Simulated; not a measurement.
# The hydrogen on a lattice site H_O in SiO2 (P3_221) at charge +1, part 2 of 2

Aim: the structure, spin and electronic states of H_O in SiO2 (P3_221) with charge +1. The model is a cell of 72 host atoms with 1 O taken out and 1 H put in.

Plane-wave PAW DFT, PBEsol; relaxation and single points of a defect supercell at fixed charge in a uniform background.

So far. Step 3 (Levels and charges at this geometry): Under PBEsol at the first k-point of a 2×2×2 shifted mesh, the highest filled state is spread over 29 of 72 atoms, and the lowest empty one, 4.45 eV above it, is spread over 7 of 72 atoms.

## 3. Levels and charges at this geometry (continued)

Valence density in the bc plane at fractional x = 0.294, through the centre, with atoms of Si and H and O within 0.45 Å of it. It is the smooth field of the valence electrons, not physical close to the nuclei.

Values in e/Å³, 13 rows by 16 columns, each cell a mean:
```
0.5 0.1 0.3 0.5 0.3 0.8 4.1 4.2 0.5 0.2 0.4 0.5 0.3 0.8 4.2 4.2
0.4 0.3 0.7 0.6 0.2 0.3 1.3 1.5 0.4 0.3 0.7 0.7 0.2 0.3 1.3 1.5
0.7 0.5 0.2 0.1 0.0 0.0 0.1 0.3 0.6 0.5 0.2 0.1 0.0 0.0 0.1 0.3
1.6 1.1 0.2 0.0 0.0 0.0 0.0 0.3 1.3 0.9 0.1 0.0 0.0 0.0 0.0 0.3
0.3 0.2 0.1 0.1 0.1 0.1 0.0 0.1 0.2 0.2 0.1 0.1 0.1 0.1 0.0 0.1
0.0 0.0 0.1 0.3 0.3 0.2 0.1 0.0 0.0 0.0 0.1 0.3 0.3 0.2 0.1 0.1
0.2 0.1 0.2 0.3 0.2 0.3 0.4 0.2 0.1 0.1 0.3 0.4 0.2 0.6 2.0 1.4
0.5 0.3 0.7 0.7 0.3 0.3 1.0 0.6 0.2 0.4 0.9 0.6 0.3 0.8 4.3 3.3
0.3 0.4 0.5 0.3 0.1 0.1 0.2 0.3 0.3 0.4 0.4 0.2 0.1 0.1 0.4 0.5
1.2 0.8 0.1 0.0 0.0 0.0 0.1 0.4 1.2 0.7 0.1 0.0 0.0 0.0 0.1 0.4
0.8 0.5 0.1 0.0 0.0 0.0 0.0 0.2 0.6 0.4 0.1 0.0 0.0 0.0 0.0 0.2
0.1 0.1 0.1 0.2 0.2 0.1 0.0 0.0 0.0 0.0 0.1 0.2 0.2 0.1 0.0 0.0
0.1 0.0 0.1 0.3 0.3 0.3 0.5 0.4 0.1 0.0 0.1 0.3 0.3 0.3 0.5 0.4
```
Columns run along b (9.9 Å), rows up along c (10.9 Å). Atoms in or near the plane, at fractional coordinates: Si at (0.27, 0.00), H at (0.41, 0.43), Si at (0.25, 0.50), O at (0.43, 0.94), Si at (0.77, 0.00), O at (0.92, 0.43), Si at (0.77, 0.51), O at (0.93, 0.94).

## 4. A variation

The same structure is run with another model, to see what that does to the forces and levels; the change is named below.

qp1.try0/input.yaml

```yaml
crystal:
  lattice:
    - [9.89597334, 0.0, 0.0]
    - [-4.94798667, 8.57016431, 0.0]
    - [0.0, 0.0, 10.88247842]
  atoms:
    - { symbol: Si, position: [-0.00166371, 0.22966693, 0.1651203] }
    - { symbol: Si, position: [0.26564568, 0.26564188, -0.00148731] }
[... 1 atom line left out ...]
    - { symbol: O, position: [0.07441999, 0.35647568, 0.27921615] }
    - { symbol: H, position: [0.29438527, 0.41349652, 0.42918771] }
[... 1 atom line left out ...]
    - { symbol: O, position: [0.20916707, 0.13094963, 0.39142987] }
[... 3 atom lines left out ...]
    - { symbol: Si, position: [0.26238843, 0.25356825, 0.50121465] }
[... 3 atom lines left out ...]
    - { symbol: O, position: [0.13014165, 0.2186933, 0.59897737] }
[... 1 atom line left out ...]
    - { symbol: O, position: [0.42743568, 0.30209647, 0.56152911] }
[... 3 atom lines left out ...]
    - { symbol: Si, position: [0.23346334, 0.49983594, 0.32628107] }
[... 3 atom lines left out ...]
    - { symbol: O, position: [0.21124813, 0.61823721, 0.4098655] }
[... 1 atom line left out ...]
    - { symbol: O, position: [0.37218541, 0.57102253, 0.22901105] }
[... 7 atom lines left out ...]
    - { symbol: O, position: [0.43298305, 0.80173975, 0.56433348] }
    - { symbol: O, position: [0.3666676, 0.57441692, 0.72481585] }
[... 16 atom lines left out ...]
    - { symbol: O, position: [0.92289892, 0.30060694, 0.56174873] }
[... 18 atom lines left out ...]
    - { symbol: O, position: [0.86442434, 0.57184667, 0.72490483] }
  host:
    repeats: [2, 2, 2]
    atoms:
      - { symbol: Si, position: [0.0, 0.47037431, 0.33333333] }
      - { symbol: Si, position: [0.52962569, 0.52962569, 0.0] }
      # ... 7 more atoms of the perfect host
total_charge: 1
basis:
  ecutwfc: 420
  xc_grid: 2
  ecutrho_ratio: 12
hamiltonian:
  xc: pbesol
  dispersion: d3bj
kpoints:
  mp_grid: { grid: [1, 1, 1], shift: [0.25, 0.25, 0.25] }
scf:
  occupations: { method: fixed }
  algorithm: density_mixing
  max_iter: 80
output:
  forces: true
  eigenvalues: true
  charged_corrections:
    epsilon: [2.49, 2.49, 2.52]
    static_epsilon: [4.62, 4.62, 4.85]
    defect_position: [0.293451, 0.427731, 0.440576]
```

Started as:

```bash
$ dft run input.yaml --threads 8 --pin off --max-ram 22609MiB --backend cpu --events-out ev --progress --plain --runs-dir out
```

Wall time 26 s (8 threads of Arm Neoverse V2, shared host); peak memory 2.7 GiB.

The change under test: scf.algorithm = "density_mixing", basis.ecutrho_ratio = 12 and hamiltonian.dispersion = "d3bj". Keys that steer the run, such as step limits, occupations and the start, can differ too, as the input shows.

With another functional, other potentials or another cell content the total energies don't compare. The largest force component is 0.013 eV/Å, against 0.013 at the end of the first run.

From the caveats of place-levels on the PBEsol run of this state at a 2×2×2 shifted mesh, each cut to its opening words:

- charge +1: its displacements don't fall off away from the defect: farther atoms stand 0.029 Å off the host's places

## 5. Results

```json
{
  "charge": "+1",
  "total moment": "none, the run has no spin polarisation",
  "energy gained in the first finished relaxation of this state as set up": "2.84 eV, from the randomly displaced start",
  "largest displacement from the ideal sites": "0.26 Å",
  "neighbours of H5": "Si 1.65, Si 1.69, O 2.52, O 2.54, O 2.55, O 2.55, O 2.56, O 2.58 Å",
  "correction by place-levels, image charge and alignment (PBEsol)": "0.33 eV",
  "move of H5 off its site": "0.19 Å",
  "highest filled state at the first k-point": "spread over 29 of 72 atoms",
  "lowest empty state at the first k-point": "4.45 eV above it, spread over 7 of 72 atoms"
}
```

**Reading.** At charge +1 the cell relaxes by 2.84 eV from its start (a figure that depends in part on that start) in its first finished relaxation; after the last one (PBEsol) atoms stand up to 0.26 Å from the ideal sites; at the first k-point the highest filled state is spread over 29 of 72 atoms and the lowest empty one lies 4.45 eV above it. place-levels (PBEsol) holds charge +1 at 0 μB, and puts (+2/+1) at 0.00 eV (with band filling) and (+1/0) at 3.70 eV above the valence top, with a gap of 5.72 eV. The energy fell by 2.838 eV from the randomly displaced start; against the sites as typed, O25 ends farthest off, by 0.26 Å, once the mean shift is taken out. Against a neutral run at the same places, place-levels reads the difference in charge as narrow (1.44 Å where it is widest against the cell, wide from 1.48 Å); the carrier so read can be that of either run. Keep in mind: PBEsol makes the gap too small and tends to spread out bound carriers.

[Logs are printed without paths, hosts, clocks, repeated set-up lines and the standing remarks that a program may print on its own settings, such as how far it seeks lower states.]

[Hosts, paths, dates, database ids (printed as entryN), source tags and the programs' standing remarks are cut or masked in the printed files.]

[A defect's name tells the site on which it was built; relaxed atoms can leave that site.]

[For some hosts the program warned that the k-mesh of the response run may be too coarse for force constants and the static dielectric constant; such warnings are not shown here.]
